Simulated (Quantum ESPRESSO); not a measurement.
# Grüneisen parameters and expansion of PbSe (Fm-3m), part 3 of 7

Aim: how the vibrations of PbSe shift with volume, and the expansion that follows.

Experimental results on record:
- heat capacity C_P per formula unit 50 J/mol/K near room temperature (given in “The role of ionized impurity scattering on the thermoelectric performances of rock salt AgPbmSnSe2+m”, 2016, arxiv:1604.03822)

Quantum ESPRESSO 7.5; DFT PBE, scalar-relativistic, plane waves, GBRV ultrasoft pseudopotentials.

So far. Step 2 (A first coarse run): The start is under 2.3 GPa at this level and looks like an insulator or semiconductor on this mesh. Step 3 (Relaxation): After the last step pw.x solved the final cell once more on a basis chosen for it, which moves the energy without moving the atoms.

### Step 4. Ground state at this cell

A tight ground state at this cell gives the energy and pressure of this member.

The input, scf.in:

```
&control
   calculation = 'scf'
   prefix = 'x'
   outdir = './tmp'
   pseudo_dir = './pseudo'
   tprnfor = .true.
   tstress = .true.
/
&system
   ibrav = 0
   nat = 2
   ntyp = 2
   ecutwfc = 40.0
   ecutrho = 240.0
   occupations = 'smearing'
   smearing = 'gaussian'
   degauss = 0.002
/
&electrons
   conv_thr = 1.0d-12
   mixing_beta = 0.7
   electron_maxstep = 100
/
ATOMIC_SPECIES
 Pb    207.2000  Pb.upf
 Se     78.9710  Se.upf
CELL_PARAMETERS angstrom
     0.000000000    3.106619552    3.106619552
     3.106619552    0.000000000    3.106619552
     3.106619552    3.106619552    0.000000000
ATOMIC_POSITIONS crystal
 Pb     0.000000000   0.000000000   0.000000000
 Se     0.500000000   0.500000000   0.500000000
K_POINTS automatic
 10 10 10 0 0 0
```

Run with:

```sh
$ OMP_NUM_THREADS=1 mpirun -n 4 pw.x -nk 4 -in scf.in > scf.out
```

The log of the run:

```text
[banner, memory and clock lines left out]
Program PWSCF v.7.5

     Message from routine setup:
     using ibrav=0 with symmetry is DISCOURAGED, use correct ibrav instead

     G-vector sticks info

     bravais-lattice index     =            0
     lattice parameter (alat)  =       8.3024  a.u.
     unit-cell volume          =     404.6605 (a.u.)^3
     number of atoms/cell      =            2
     number of atomic types    =            2
     number of electrons       =        20.00
     number of Kohn-Sham states=           14
     kinetic-energy cutoff     =      40.0000  Ry
     charge density cutoff     =     240.0000  Ry
     scf convergence threshold =      1.0E-12
     mixing beta               =       0.7000
     number of iterations used =            8  plain     mixing
     Exchange-correlation= SLA  PW   PBE  PBE
                           (   1   4   3   4   0   0   0)

     celldm(1)=   8.302367  celldm(2)=   0.000000  celldm(3)=   0.000000
     celldm(4)=   0.000000  celldm(5)=   0.000000  celldm(6)=   0.000000

     crystal axes: (cart. coord. in units of alat)
               a(1) = (   0.000000   0.707107   0.707107 )
               a(2) = (   0.707107   0.000000   0.707107 )
               a(3) = (   0.707107   0.707107   0.000000 )

     reciprocal axes: (cart. coord. in units 2 pi/alat)
               b(1) = ( -0.707107  0.707107  0.707107 )
               b(2) = (  0.707107 -0.707107  0.707107 )
               b(3) = (  0.707107  0.707107 -0.707107 )

     PseudoPot. # 1 for Pb read from file:
     ./pseudo/Pb.upf
     Pseudo is Ultrasoft + core correction, Zval = 14.0
     Using radial grid of  899 points,  6 beta functions with:
                l(1) =   0
                l(2) =   0
                l(3) =   1
                l(4) =   1
                l(5) =   2
                l(6) =   2
     Q(r) pseudized with  6 coefficients,  rinner =    1.000   1.000   1.000
                                                       1.000   1.000

     PseudoPot. # 2 for Se read from file:
     ./pseudo/Se.upf
     Pseudo is Ultrasoft + core correction, Zval =  6.0
     Using radial grid of  877 points,  6 beta functions with:
                l(1) =   0
                l(2) =   0
                l(3) =   1
                l(4) =   1
                l(5) =   2
                l(6) =   2
     Q(r) pseudized with  8 coefficients,  rinner =    1.300   1.300   1.300
                                                       1.300   1.300

     atomic species   valence    mass     pseudopotential
     Pb               14.00   207.20000     Pb( 1.00)
     Se                6.00    78.97100     Se( 1.00)

     48 Sym. Ops., with inversion, found

   Cartesian axes

     site n.     atom                  positions (alat units)
         1        Pb     tau(   1) = (   0.0000000   0.0000000   0.0000000  )
         2        Se     tau(   2) = (   0.7071068   0.7071068   0.7071068  )

     number of k points=    47  Gaussian smearing, width (Ry)=  0.0020
                       cart. coord. in units 2pi/alat
        k(    1) = (   0.0000000   0.0000000   0.0000000), wk =   0.0020000
        k(    2) = (   0.0707107   0.0707107  -0.0707107), wk =   0.0160000
        k(    3) = (   0.1414214   0.1414214  -0.1414214), wk =   0.0160000
        k(    4) = (   0.2121320   0.2121320  -0.2121320), wk =   0.0160000
        k(    5) = (   0.2828427   0.2828427  -0.2828427), wk =   0.0160000
        k(    6) = (  -0.3535534  -0.3535534   0.3535534), wk =   0.0080000
        k(    7) = (   0.1414214  -0.0000000   0.0000000), wk =   0.0120000
        k(    8) = (   0.2121320   0.0707107  -0.0707107), wk =   0.0480000
        k(    9) = (   0.2828427   0.1414214  -0.1414214), wk =   0.0480000
        k(   10) = (   0.3535534   0.2121320  -0.2121320), wk =   0.0480000
        k(   11) = (  -0.2828427  -0.4242641   0.4242641), wk =   0.0480000
        k(   12) = (  -0.2121320  -0.3535534   0.3535534), wk =   0.0480000
        k(   13) = (  -0.1414214  -0.2828427   0.2828427), wk =   0.0480000
        k(   14) = (  -0.0707107  -0.2121320   0.2121320), wk =   0.0480000
        k(   15) = (   0.0000000  -0.1414214   0.1414214), wk =   0.0240000
        k(   16) = (   0.2828427  -0.0000000   0.0000000), wk =   0.0120000
[...]
k(   40) = (   0.0000000  -0.2828427   0.4242641), wk =   0.0480000
        k(   41) = (  -0.1414214  -0.5656854   0.7071068), wk =   0.0480000
        k(   42) = (  -0.0707107  -0.4949747   0.6363961), wk =   0.0960000
        k(   43) = (   0.0000000  -0.4242641   0.5656854), wk =   0.0480000
        k(   44) = (  -0.7071068   0.1414214   0.0000000), wk =   0.0240000
        k(   45) = (  -0.1414214  -0.4242641   0.7071068), wk =   0.0480000
        k(   46) = (  -0.0707107  -0.3535534   0.6363961), wk =   0.0480000
        k(   47) = (  -0.7071068   0.2828427   0.0000000), wk =   0.0240000

     Dense  grid:    25509 G-vectors     FFT dimensions: (  45,  45,  45)

     Smooth grid:    13803 G-vectors     FFT dimensions: (  36,  36,  36)

     Check: negative core charge=   -0.000003

     Initial potential from superposition of free atoms

     starting charge      19.9976, renormalised to      20.0000

     negative rho (up, down):  1.569E-02 0.000E+00
     Starting wfcs are   13 randomized atomic wfcs +    1 random wfcs

     per-process dynamical memory:    39.8 Mb

     Self-consistent Calculation

     iteration #  1     ecut=    40.00 Ry     beta= 0.70
     Davidson diagonalization with overlap
     ethr =  1.00E-02,  avg # of iterations =  3.7

     Threshold (ethr) on eigenvalues was too large:
     Diagonalizing with lowered threshold

     Davidson diagonalization with overlap
     ethr =  4.35E-04,  avg # of iterations =  1.1

     negative rho (up, down):  1.474E-02 0.000E+00

     total energy              =    -207.80753941 Ry
     estimated scf accuracy    <       0.08559496 Ry

     iteration #  2     ecut=    40.00 Ry     beta= 0.70
     Davidson diagonalization with overlap
     ethr =  4.28E-04,  avg # of iterations =  2.1

     negative rho (up, down):  1.518E-02 0.000E+00

     total energy              =    -207.82858048 Ry
     estimated scf accuracy    <       0.06321395 Ry

     iteration #  3     ecut=    40.00 Ry     beta= 0.70
     Davidson diagonalization with overlap
     ethr =  3.16E-04,  avg # of iterations =  2.0

     negative rho (up, down):  1.509E-02 0.000E+00

     total energy              =    -207.84250189 Ry
     estimated scf accuracy    <       0.00050776 Ry

     iteration #  4     ecut=    40.00 Ry     beta= 0.70
[...]
-9.2602  -9.2602  -9.2602  -9.2524  -9.2524  -5.7095   1.1378   5.8382
     5.8382   5.8382  12.1234  12.1234  12.1234  14.1360

          k = 0.0707 0.0707-0.0707 (  1750 PWs)   bands (ev):

    -9.2599  -9.2590  -9.2590  -9.2529  -9.2529  -5.6393   0.9176   5.8626
     5.8626   5.9894  11.4128  11.6996  11.6996  13.9875

          k = 0.1414 0.1414-0.1414 (  1754 PWs)   bands (ev):

    -9.2613  -9.2613  -9.2589  -9.2486  -9.2486  -5.4403   0.3710   5.9353
     5.9353   6.3435  10.2382  10.8695  10.8695  13.9642

          k = 0.2121 0.2121-0.2121 (  1724 PWs)   bands (ev):

    -9.2669  -9.2669  -9.2579  -9.2405  -9.2405  -5.1538  -0.2831   6.0475
     6.0475   6.7510   9.1925  10.0753  10.0753  14.3974

          k = 0.2828 0.2828-0.2828 (  1718 PWs)   bands (ev):

    -9.2716  -9.2716  -9.2573  -9.2338  -9.2338  -4.8723  -0.8279   6.1641
     6.1641   7.1613   8.3763   9.5107   9.5107  15.2614

          k =-0.3536-0.3536 0.3536 (  1718 PWs)   bands (ev):

    -9.2734  -9.2734  -9.2570  -9.2312  -9.2312  -4.7470  -1.0476   6.2174
     6.2174   7.4816   7.9152   9.3028   9.3028  15.8548

          k = 0.1414-0.0000 0.0000 (  1744 PWs)   bands (ev):

    -9.2616  -9.2573  -9.2568  -9.2568  -9.2508  -5.6154   0.8726   5.6996
     5.6996   6.3317  10.6708  12.0253  12.0253  13.4739

          k = 0.2121 0.0707-0.0707 (  1741 PWs)   bands (ev):

    -9.2643  -9.2615  -9.2560  -9.2522  -9.2469  -5.4580   0.4936   5.6107
     5.6560   6.6945   9.7195  11.5011  11.6552  13.3551

          k = 0.2828 0.1414-0.1414 (  1724 PWs)   bands (ev):

    -9.2718  -9.2603  -9.2595  -9.2462  -9.2391  -5.1980  -0.0727   5.6244
     5.7251   6.8283   9.0928  10.7117  10.9511  13.6713

          k = 0.3536 0.2121-0.2121 (  1727 PWs)   bands (ev):

    -9.2775  -9.2656  -9.2571  -9.2400  -9.2327  -4.9084  -0.6267   5.7482
     5.7656   6.7501   8.8291  10.1620  10.2478  14.3903

          k =-0.2828-0.4243 0.4243 (  1731 PWs)   bands (ev):

    -9.2793  -9.2697  -9.2556  -9.2354  -9.2307  -4.7209  -0.9536   5.6225
     5.9560   6.8292   8.5952   9.7083  10.0874  15.4123

          k =-0.2121-0.3536 0.3536 (  1730 PWs)   bands (ev):

    -9.2766  -9.2706  -9.2555  -9.2342  -9.2339  -4.7631  -0.8901   5.4079
     6.1704   7.0881   8.3846   9.4488  10.4137  15.4181

          k =-0.1414-0.2828 0.2828 (  1725 PWs)   bands (ev):

    -9.2705  -9.2681  -9.2566  -9.2412  -9.2369  -5.0030  -0.4758   5.2937
     6.2756   7.1286   8.6089   9.5774  10.9274  14.5844

          k =-0.0707-0.2121 0.2121 (  1730 PWs)   bands (ev):

    -9.2635  -9.2631  -9.2584  -9.2498  -9.2424  -5.2946   0.0942   5.3391
     6.2190   6.8093   9.3842  10.1081  11.4716  14.1425

          k = 0.0000-0.1414 0.1414 (  1745 PWs)   bands (ev):

    -9.2598  -9.2588  -9.2574  -9.2564  -9.2487  -5.5255   0.6176   5.5494
     6.0555   6.3618  10.4379  10.9054  11.8557  13.9878

          k = 0.2828-0.0000 0.0000 (  1736 PWs)   bands (ev):

    -9.2752  -9.2653  -9.2478  -9.2478  -9.2469  -5.3451   0.3958   5.3546
     5.3546   6.6768   9.4401  12.0620  12.0620  12.5978

          k = 0.3536 0.0707-0.0707 (  1730 PWs)   bands (ev):

[...]
k = 0.4243 0.1414-0.1414 (  1736 PWs)   bands (ev):

[...]
k =-0.2121-0.4950 0.4950 (  1731 PWs)   bands (ev):

[...]
k =-0.1414-0.4243 0.4243 (  1728 PWs)   bands (ev):

[...]
k =-0.0707-0.3536 0.3536 (  1729 PWs)   bands (ev):

[...]
k = 0.0000-0.2828 0.2828 (  1738 PWs)   bands (ev):

[...]
k = 0.4243 0.0000-0.0000 (  1720 PWs)   bands (ev):

[...]
k = 0.4950 0.0707-0.0707 (  1722 PWs)   bands (ev):

[...]
k =-0.1414-0.5657 0.5657 (  1717 PWs)   bands (ev):

[...]
k =-0.0707-0.4950 0.4950 (  1726 PWs)   bands (ev):

[...]
k =-0.0000-0.4243 0.4243 (  1724 PWs)   bands (ev):

[...]
k = 0.5657-0.0000 0.0000 (  1736 PWs)   bands (ev):

[...]
k =-0.0707-0.6364 0.6364 (  1723 PWs)   bands (ev):

[...]
k = 0.0000-0.5657 0.5657 (  1716 PWs)   bands (ev):

[...]
k =-0.7071 0.0000 0.0000 (  1724 PWs)   bands (ev):

[...]
k = 0.2828 0.1414 0.0000 (  1742 PWs)   bands (ev):

[...]
k = 0.3536 0.2121-0.0707 (  1725 PWs)   bands (ev):

[...]
k =-0.2828-0.4243 0.5657 (  1733 PWs)   bands (ev):

[...]
k =-0.2121-0.3536 0.4950 (  1738 PWs)   bands (ev):

[...]
k = 0.4243 0.1414-0.0000 (  1725 PWs)   bands (ev):

[...]
k =-0.2121-0.4950 0.6364 (  1725 PWs)   bands (ev):

[...]
k =-0.1414-0.4243 0.5657 (  1725 PWs)   bands (ev):

[...]
k =-0.0707-0.3536 0.4950 (  1737 PWs)   bands (ev):

[...]
k = 0.0000-0.2828 0.4243 (  1722 PWs)   bands (ev):

    -9.2911  -9.2603  -9.2554  -9.2386  -9.2369  -4.7603  -0.4948   4.3179
[...]
k =-0.1414-0.5657 0.7071 (  1721 PWs)   bands (ev):

    -9.3301  -9.2690  -9.2436  -9.2296  -9.2267  -4.5671  -0.1235   3.6854
[...]
k =-0.0707-0.4950 0.6364 (  1718 PWs)   bands (ev):

    -9.3288  -9.2635  -9.2473  -9.2341  -9.2248  -4.4550  -0.2726   3.3782
[...]
k = 0.0000-0.4243 0.5657 (  1733 PWs)   bands (ev):

    -9.3174  -9.2562  -9.2514  -9.2416  -9.2270  -4.4565  -0.4672   3.5004
     4.4866   6.3237   9.8017  11.6721  12.5889  14.2787

          k =-0.7071 0.1414 0.0000 (  1720 PWs)   bands (ev):

    -9.3428  -9.2702  -9.2408  -9.2281  -9.2229  -4.4294  -0.0143   3.0269
     4.3508   5.1690  11.6360  11.7617  13.1853  13.3116

          k =-0.1414-0.4243 0.7071 (  1721 PWs)   bands (ev):

    -9.3155  -9.2569  -9.2542  -9.2395  -9.2269  -4.5091  -0.4298   3.9923
     4.0086   6.5409   9.6120  12.0413  12.0984  14.3723

          k =-0.0707-0.3536 0.6364 (  1724 PWs)   bands (ev):

    -9.3180  -9.2551  -9.2484  -9.2481  -9.2249  -4.4437  -0.4380   3.7725
     3.8504   6.7959   9.3472  12.2064  12.3408  15.1071

          k =-0.7071 0.2828 0.0000 (  1732 PWs)   bands (ev):

    -9.3264  -9.2576  -9.2500  -9.2415  -9.2229  -4.4125  -0.3046   3.3786
     3.8751   6.4654   9.8616  12.1484  12.7166  14.3915

     the Fermi energy is     7.6775 ev

!    total energy              =    -207.84262717 Ry
     estimated scf accuracy    <          5.0E-13 Ry
     smearing contrib. (-TS)   =      -0.00000000 Ry
     internal energy E=F+TS    =    -207.84262717 Ry

     The total energy is F=E-TS. E is the sum of the following terms:
     one-electron contribution =     -42.10482529 Ry
     hartree contribution      =      33.50956406 Ry
     xc contribution           =     -93.06142609 Ry
     ewald contribution        =    -106.18593985 Ry

     convergence has been achieved in  12 iterations

     negative rho (up, down):  1.523E-02 0.000E+00

     Forces acting on atoms (cartesian axes, Ry/au):

     atom    1 type  1   force =    -0.00000000   -0.00000000    0.00000000
     atom    2 type  2   force =     0.00000000    0.00000000   -0.00000000

     Total force =     0.000000     Total SCF correction =     0.000000

     Computing stress (Cartesian axis) and pressure

     negative rho (up, down):  1.523E-02 0.000E+00
          total   stress  (Ry/bohr**3)                   (kbar)     P=       -0.04
  -0.00000029   0.00000000   0.00000000           -0.04        0.00        0.00
   0.00000000  -0.00000029   0.00000000            0.00       -0.04        0.00
   0.00000000   0.00000000  -0.00000029            0.00        0.00       -0.04

     XML data file, charge density, pseudopotentials, collected wavefunctions
```

The job ended after 11 s (4 MPI ranks of Arm Neoverse V1, shared host).

On a basis chosen for the relaxed cell the pressure is -0.004 GPa, small enough for phonons.

(Part 3 of 7 ends here.)

[Logs are printed without paths, hosts, clocks, repeated set-up lines and the standing remarks that a program may print on its own settings, such as how far it seeks lower states.]

[Hosts, paths, dates, database ids (printed as entryN), source tags and the programs' standing remarks are cut or masked in the printed files.]

[A step with changed settings may run another functional than the one named; its input shows which.]

[Pressures of single members of a volume series are the stress at the run's cutoff; with an incomplete basis they can lie off −dE/dV of the same runs, and they are not shown converged.]
